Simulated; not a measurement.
**Preparing Al2O3 (R-3c) as a host crystal**

Aim: the runs on the perfect crystal Al2O3 (R-3c) that a defect calculation needs first.

Method: plane-wave PAW DFT, PBE; relaxation of the host's cell and atoms, in the first sound run; inputs show where later runs differ.

This is a report of a sequence of runs, with most program output left out.

**1. Set-up**

The structure is trigonal, space group R-3c (No. 167). Conventional cell: a = 4.805 Å, b = 4.805 Å, c = 13.116 Å, α = 90.00°, β = 90.00°, γ = 120.00°. Nearest to Al lie 6 O at 1.87 to 1.99 Å. Nearest to O lie 4 Al at 1.87 to 1.99 Å. Farther neighbours and most contacts between anions are not listed.

**2. Host cell relaxation**

Cell and atoms are relaxed together, until forces and stress fall under their thresholds.

Contents of cell/input.yaml:

```yaml
crystal:
  lattice:
    - [2.4025136, 1.3870919, 4.3720844]
    - [-2.4025136, 1.3870919, 4.3720844]
    - [0.0, -2.7741838, 4.3720844]
  atoms:
    - { symbol: Al, position: [0.647904, 0.647904, 0.647904] }
    - { symbol: Al, position: [0.852096, 0.852096, 0.852096] }
    - { symbol: Al, position: [0.147904, 0.147904, 0.147904] }
    - { symbol: Al, position: [0.352096, 0.352096, 0.352096] }
    - { symbol: O, position: [0.4438545, 0.0561455, 0.75] }
    - { symbol: O, position: [0.9438545, 0.25, 0.5561455] }
    - { symbol: O, position: [0.0561455, 0.75, 0.4438545] }
    - { symbol: O, position: [0.75, 0.4438545, 0.0561455] }
    - { symbol: O, position: [0.25, 0.5561455, 0.9438545] }
    - { symbol: O, position: [0.5561455, 0.9438545, 0.25] }
basis:
  ecutwfc: 420
  xc_grid: 2
hamiltonian:
  xc: pbe
kpoints:
  mp_grid: { grid: [7, 7, 7] }
scf:
  occupations: { method: fixed }
  max_iter: 100
relax:
  f_tol: 0.005
  max_steps: 60
  cell: {}
output:
  forces: true
  stress: true
checkpoint:
  write: "../cell.run"
  compress: false
  write_wavefunctions: false
  write_every: 100000
```

The run is started by

```bash
> dft run input.yaml --threads 8 --pin off --max-ram 17899MiB --backend cpu --events-out ev --progress --plain --runs-dir out
```

Run time: 3.2 s. Hardware: 8 threads of Arm Neoverse V2, shared host; peak memory 0.51 GiB.

Little changed from the start: no atom moved by 0.005 Å and no cell edge by 0.1 %.

This step gave:

```yaml
pressure: 0.009984 GPa
```

**3. Defect free supercell relaxed in its symmetry**

This cell, the one that will hold the defects, is built from the relaxed host. Its coarser k-points can move the atoms a little, so it is relaxed from the symmetric sites, as the reference for the test of stability.

This step: plane-wave PAW DFT, PBE; relaxation of the defect-free supercell in its symmetry.

System of this step: Al2O3 (R-3c). The cell holds 80 atoms: 32 Al and 48 O. Its edges and angles: a = 10.363 Å, b = 10.363 Å, c = 10.363 Å, α = 55.3°, β = 55.3°, γ = 55.3°.

Contents of pristine.symmetric/input.yaml:

```yaml
crystal:
  lattice:
    - [4.8085600693, 2.7762234504, 8.7499145145]
    - [-4.8085600693, 2.7762234504, 8.7499145145]
    - [0.0, -5.5524469008, 8.7499145145]
  atoms:
    - { symbol: Al, position: [0.323937718, 0.323937718, 0.323937718] }
    - { symbol: Al, position: [0.426062282, 0.426062282, 0.426062282] }
    - { symbol: Al, position: [0.073937718, 0.073937718, 0.073937718] }
    - { symbol: Al, position: [0.176062282, 0.176062282, 0.176062282] }
    - { symbol: O, position: [0.2219178014, 0.0280821986, 0.375] }
    - { symbol: O, position: [0.4719178014, 0.125, 0.2780821986] }
    - { symbol: O, position: [0.0280821986, 0.375, 0.2219178014] }
    - { symbol: O, position: [0.375, 0.2219178014, 0.0280821986] }
[... 68 atom lines left out ...]
    - { symbol: O, position: [0.5280821986, 0.875, 0.7219178015] }
    - { symbol: O, position: [0.875, 0.7219178015, 0.5280821986] }
    - { symbol: O, position: [0.625, 0.7780821985, 0.9719178014] }
    - { symbol: O, position: [0.7780821985, 0.9719178014, 0.625] }
basis:
  ecutwfc: 420
  xc_grid: 2
hamiltonian:
  xc: pbe
kpoints:
  mp_grid: { grid: [1, 1, 1] }
scf:
  occupations: { method: fermi_dirac, width: 0.01 }
  max_iter: 100
  lower_state_search: "off"
output:
  forces: true
relax:
  f_tol: 0.015
  max_steps: 60
  escape_saddle: false
checkpoint:
  write: "../pristine.symmetric.run"
  compress: false
  write_wavefunctions: false
  write_every: 100000
```

The job ended after 5.7 s (8 threads; peak memory 0.93 GiB; 35 s of CPU time).

Hardly anything moved in the relaxation; the energy changed by under 0.2 meV an atom.

**4. Defect free supercell relaxed from displaced atoms**

This step: plane-wave PAW DFT, PBE; relaxation of the defect-free supercell from random displacements, a test of the host's stability.

pristine.rattled/input.yaml, as its differences from pristine.symmetric/input.yaml of step 3:

```diff
@@ -101,6 +101,6 @@
   f_tol: 0.015
-  max_steps: 60
-  escape_saddle: false
+  max_steps: 120
+  random_displacement: { amplitude: 0.06, seed: 355 }
 checkpoint:
-  write: "../pristine.symmetric.run"
+  write: "../pristine.rattled.run"
   compress: false
```

The job ended after 9.4 s (8 threads; peak memory 0.94 GiB).

Relaxation path:

```
step  energy less that of the first step (eV)  largest force component (eV/Å)
   1                                   0.0000                          2.0761
   2                                  -1.9618                          1.2438
   3                                  -2.9584                          0.0213
   4                                  -2.9584                          0.0216
   5                                  -2.9587                          0.0006
```

The relaxation ends 37 meV an atom lower than the displaced start, with a largest force component of 5.7e-4 eV/Å.

**5. Host on a dense mesh**

This step: plane-wave PAW DFT, PBE; single point of the defect-free host, a test of the k-point sampling.

System of this step: Al2O3 (R-3c). The structure is trigonal, space group R-3c (No. 167). The conventional cell has a = 4.809 Å, b = 4.809 Å, c = 13.125 Å, α = 90.00°, β = 90.00°, γ = 120.00°. Nearest to Al lie 6 O at 1.87 to 1.99 Å. Nearest to O lie 4 Al at 1.87 to 1.99 Å. Farther neighbours and most contacts between anions are not listed.

Contents of dense/input.yaml:

```yaml
crystal:
  lattice:
    - [2.4042800346, 1.3881117252, 4.3749572573]
    - [-2.4042800346, 1.3881117252, 4.3749572573]
    - [0.0, -2.7762234504, 4.3749572573]
  atoms:
    - { symbol: Al, position: [0.6478754361, 0.6478754361, 0.6478754361] }
    - { symbol: Al, position: [0.8521245639, 0.8521245639, 0.8521245639] }
    - { symbol: Al, position: [0.1478754361, 0.1478754361, 0.1478754361] }
    - { symbol: Al, position: [0.3521245639, 0.3521245639, 0.3521245639] }
    - { symbol: O, position: [0.4438356029, 0.0561643971, 0.75] }
    - { symbol: O, position: [0.9438356029, 0.25, 0.5561643971] }
    - { symbol: O, position: [0.0561643971, 0.75, 0.4438356029] }
    - { symbol: O, position: [0.75, 0.4438356029, 0.0561643971] }
    - { symbol: O, position: [0.25, 0.5561643971, 0.9438356029] }
    - { symbol: O, position: [0.5561643971, 0.9438356029, 0.25] }
basis:
  ecutwfc: 420
  xc_grid: 2
hamiltonian:
  xc: pbe
kpoints:
  mp_grid: { grid: [7, 7, 7] }
scf:
  occupations: { method: fermi_dirac, width: 0.01 }
  max_iter: 100
  lower_state_search: "off"
checkpoint:
  write: "../dense.run"
  compress: false
  write_wavefunctions: false
  write_every: 100000
```

Elapsed: 0.85 s, on 8 threads; peak memory 0.49 GiB.

**6. Defect free supercell at the zone centre**

The supercell is run at the zone centre, to see how far that sampling misses the dense mesh.

System of this step: Al2O3 (R-3c). The cell holds 80 atoms: 32 Al and 48 O. Its edges and angles: a = 10.363 Å, b = 10.363 Å, c = 10.363 Å, α = 55.3°, β = 55.3°, γ = 55.3°.

pristine.sampling_gamma/input.yaml, as its differences from pristine.rattled/input.yaml of step 4:

```diff
@@ -97,10 +97,4 @@
   lower_state_search: "off"
-output:
-  forces: true
-relax:
-  f_tol: 0.015
-  max_steps: 120
-  random_displacement: { amplitude: 0.06, seed: 355 }
 checkpoint:
-  write: "../pristine.rattled.run"
+  write: "../pristine.sampling_gamma.run"
   compress: false
```

The job ended after 1.9 s (8 threads; peak memory 0.9 GiB; 12 s of CPU time).

**7. What came out**

```json
{"primitive cell vectors, lengths": "5.181, 5.181, 5.181 Å", "supercell relaxed in its symmetry less the displaced and relaxed one": "0.000 eV", "energy an atom at the zone centre alone less that on the dense mesh": "0.005 eV"}
```

Step 4: The energy fell by 2.959 eV from the randomly displaced start; the atoms end within 0.005 Å of the sites as typed, once the mean shift is taken out. The displaced cell ends within 0.01 eV of the symmetric one relaxed in its symmetry, so no lower structure shows in this supercell. All at zero temperature.

[Logs are printed without paths, hosts, clocks, repeated set-up lines and the standing remarks that a program may print on its own settings, such as how far it seeks lower states.]

[Hosts, paths, dates, database ids (printed as entryN), source tags and the programs' standing remarks are cut or masked in the printed files.]

[Runs of the host that timed out are not shown.]

[For some hosts the program warned that the k-mesh of the response run may be too coarse for force constants and the static dielectric constant; such warnings are not always shown.]
